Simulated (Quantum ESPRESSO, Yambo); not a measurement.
# PbS (Galena): G0W0 on several meshes in Yambo, part 2 of 2

Aim: the GW shift of PbS (Galena) against the k mesh.

Quantum ESPRESSO 7.5 and Yambo 5.3.0; PBE and many-body steps on it, plane waves. Known limits of the many-body steps: not at the basis limit; model gap, bands may invert with spin-orbit coupling; no spin-orbit coupling; coarse k mesh.

So far. Step 4 (2×2×2): The gap on the mesh goes from 0.37 eV to 0.74 eV, a correction of +0.38 eV. Step 5 (Empty states on the mesh, 6×6×6 mesh, 132 bands): On this mesh the gap is 0.368 eV.

The database entry behind the starting cell differs from later determinations by our own check (about 0.1 % short), so it need not match the best structure at ambient conditions.

## Step 6: Conversion and set-up

This step: Yambo 5.3.0; conversion and set-up on PBE, plane waves, norm-conserving pseudopotentials.

Started as:

```
$ (cd o/x.save; p2y > p2y.log; mv SAVE ../..); yambo > setup.log
```

What it wrote:

```text
 Yambo, version 5.3.0

 [02] CORE Variables Setup
 =========================

  [02.01] Unit cells
  ==================

  Cell kind             :  FCC
  Atoms in the cell     :  Pb  S
  number of Pb atoms    :  1
  number of S  atoms    :  1

  List of atomic masses
  Mass of Pb    :  207.2000
  Mass of S     :  32.06000

  List of atomic coordinates    : [cc]
  Pb1       :  0.000000  0.000000  0.000000  order 1
  S1       :  5.604455  5.604455  5.604455  order 2

  Alat factors          :  5.604455  5.604455  5.604455 [a.u.]
  Direct lattice volume :  352.0710 [a.u.]
[...]
Q [ 1]         [rlu]:  0.000000  0.000000  0.000000
 Q [ 2]         [rlu]: -0.37512E-17 -0.37512E-17  0.16667
 Q [ 3]         [rlu]: -0.75025E-17 -0.75025E-17  0.33333
[...]
Q [ 8]         [rlu]: -0.86205E-17  0.16667     -0.33333
 Q [ 9]         [rlu]:  0.35258E-16  0.16667     -0.16667
 Q [10]         [rlu]: -0.13709E-16  0.33333      0.33333
     [... 4 further rows ...]
 Q [15]         [rlu]:  0.166667  0.333333 -0.333333
 Q [16]         [rlu]:  0.166667 -0.500000 -0.333333

  [03.01] X indexes
  =================

   [03.01.01] Sigma indexes
   ========================

 [06] Game Over & Game summary
```

## Step 7: 6×6×6

This step: G0W0 on PBE, plane waves, norm-conserving pseudopotentials.

Input file gw14.in:

```
HF_and_locXC
gw0
dyson
ppa
em1d
rim_cut
RandQpts= 1000000
RandGvec= 1 RL
EXXRLvcs= 76 Ry
VXCRLvcs= 304 Ry
Chimod= "HARTREE"
% BndsRnXp
 1 | 132 |
%
NGsBlkXp= 15.5 Ry
% LongDrXp
 1 | 1 | 1 |
%
% GbndRnge
 1 | 132 |
%
DysSolver= "n"
ExtendOut
PPAPntXp= 27.21138 eV
% QPkrange
 4 | 4 | 13 | 16 |
 1 | 1 | 13 | 16 |
%
```

Started as:

```
$ OMP_NUM_THREADS=1 mpirun -n 4 yambo -F gw14.in -J gw14 -C gw14 > gw14.log
```

What it wrote:

```text
 Yambo, version 5.3.0

 [02] CORE Variables Setup
 =========================

  [... cell, symmetries and grids as in the set-up ...]

  [02.05] Energies & Occupations
  ==============================

  [X] === General ===
  [X] Electronic Temperature                        :  0.000000  0.000000 [eV K]
  [X] Bosonic    Temperature                        :  0.000000  0.000000 [eV K]
  [X] Finite Temperature mode                       : no
  [X] El. density                                   :  0.53669E+24 [cm-3]
  [X] Fermi Level                                   :  9.908065 [eV]

  [X] === Gaps and Widths ===
  [X] Conduction Band Min                           :  0.368214 [eV]
  [X] Valence Band Max                              :  0.000000 [eV]
  [X] Filled Bands                                  :  14
  [X] Empty Bands                                   :   15  132
  [X] Direct Gap                                    :  0.368214 [eV]
  [X] Direct Gap localized at k                     :   4
  [X] Indirect Gap                                  :  0.368214 [eV]
  [X] Indirect Gap between kpts                     :   4   4
  [X] Last valence band width                       :  3.438853 [eV]
  [X] 1st conduction band width                     :  4.848504 [eV]

 [03] Transferred momenta grid and indexing
 ==========================================

 IBZ Q-points                                      :  16
 BZ  Q-points                                      :  216

 K/Q-points units:
 rlu = crystal or reduced units; cc = cartesian coordinates; iku = interal k-units

 Q [ 1]         [rlu]:  0.000000  0.000000  0.000000
 Q [ 2]         [rlu]: -0.37512E-17 -0.37512E-17  0.16667
 Q [ 3]         [rlu]: -0.75025E-17 -0.75025E-17  0.33333
[...]
NLCC RL compoments                               :  31283
  PP Number of Atomic Species                      :  2
  NLCC RL compoments                               :  31283

 [xc] E_xc :  -18.16855 [Ha]
      E_xc :  -36.33710 [Ry]

  Local XC kind (lXC) : Perdew, Burke & Ernzerhof(X)+Perdew, Burke & Ernzerhof(C)
  Non-Local XC kind (nlXC) : Hartree-Fock

  Corrections @ K [1] :  [eV]
 <13|nlXC|13> = -15.68029  0.44622E-17 <13|lXC|13> = -12.64430  0.94408E-16
 <14|nlXC|14> = -15.68022 -0.39780E-17 <14|lXC|14> = -12.64430 -0.18882E-15
 <15|nlXC|15> = -7.016100 -0.16754E-18 <15|lXC|15> = -12.02803 -0.18882E-15
[...]
Corrections @ K [4] :  [eV]
[...]
<15|nlXC|15> = -6.816530  0.28988E-17 <15|lXC|15> = -9.982655 -0.59005E-16
 <16|nlXC|16> = -7.390221 -0.10468E-17 <16|lXC|16> = -10.96452  0.000000

 [08] Dyson equation: Newton solver
 ==================================

  [08.01] G0W0 (W PPA)
  ====================

  [  GW  ] Bands range     :    1  132
  [GW/PPA] G damping       :  0.100000 [eV]

  QP @ state[ 1 ] K range:  1  1
  QP @ state[ 1 ] b range:  13  16
  QP @ state[ 2 ] K range:   4   4
  QP @ state[ 2 ] b range:  13  16

   Sc/G bands                                       :    1  132
   Sc/G damping                                     :  0.100000 ev
   Sc bands terminator                              : no
   Sx RL components                                 :   3943

   QP @ state[ 1 ] K range                          :  1  1
   QP @ state[ 1 ] b range                          :  13  16
   QP @ state[ 2 ] K range                          :   4   4
   QP @ state[ 2 ] b range                          :  13  16
   GF energies kind                                 : Perdew, Burke & Ernzerhof(X)+Perdew, Burke & Ernzerhof(C)
   GF WF`s kind                                     : Perdew, Burke & Ernzerhof(X)+Perdew, Burke & Ernzerhof(C)
   Xs energies kind                                 : Perdew, Burke & Ernzerhof(X)+Perdew, Burke & Ernzerhof(C)
   Xs WF`s kind                                     : Perdew, Burke & Ernzerhof(X)+Perdew, Burke & Ernzerhof(C)

 [11] Game Over & Game summary
```

Numbers from this step:

```yaml
g0w0_gap_on_the_points_computed: 0.6560 eV
starting_gap_on_the_mesh: 0.3682 eV
k_of_the_valence_top: 0, 0, -0.5
k_of_the_conduction_bottom: 0, 0, -0.5
least_direct_g0w0_gap_on_the_computed_points: 0.6560 eV
z_at_the_valence_top: 0.7863
z_at_the_conduction_bottom: 0.8098
```

Against G0W0 in Yambo (2×2×2 mesh, 132 bands, screening to 210.9 eV, Godby-Needs plasmon pole), the gap moves by −0.089 eV.

## Step 8: Side by side

```csv
run,mesh,bands,screening cutoff (eV),DFT gap (eV),gap on the mesh (eV),direct (eV)
2×2×2,2×2×2,132,210.9,0.368,0.745,0.745
6×6×6,6×6×6,132,210.9,0.368,0.656,0.656
```

## Step 9: Outcome

```yaml
2x2x2: 0.745 eV
6x6x6: 0.656 eV
known_limits: not at the basis limit; model gap, bands may invert with spin-orbit coupling; no spin-orbit coupling; coarse k mesh
```

What this shows: 6×6×6: −0.089 eV against 2×2×2. Bands and cutoff are finite, so the gap is not at the basis limit. The miss can reach some tenths of an eV and take either sign; the mesh is an error of its own. In the G0W0 runs levels were corrected at 2 k points alone, so a gap called «on the mesh» is the least over those, and an edge elsewhere would be missed. The 2×2×2 mesh is coarse for this cell, which bears on the long-range parts of exchange and screening. Where an edge is built on 6p states of lead, bismuth or thallium, scalar-relativistic gaps usually stand too wide, by a few tenths to over one eV. With atoms this heavy and so narrow a gap, spin-orbit coupling can invert the bands. These scalar-relativistic gaps are then model values, not to be set against experiment, and a spin-orbit change taken from DFT can't simply be added.

[Paths, hosts, dates, memory and timing lines, banners, echoed tables and standing remarks are left out of the program output.]

[Logs are printed without paths, hosts, clocks, repeated set-up lines and the standing remarks that a program may print on its own settings, such as how far it seeks lower states.]

[Runs of the session that timed out or met a known fault of the program may be left out.]

[Hosts, paths, dates, database ids (printed as entryN), source tags and the programs' standing remarks are cut or masked in the printed files.]
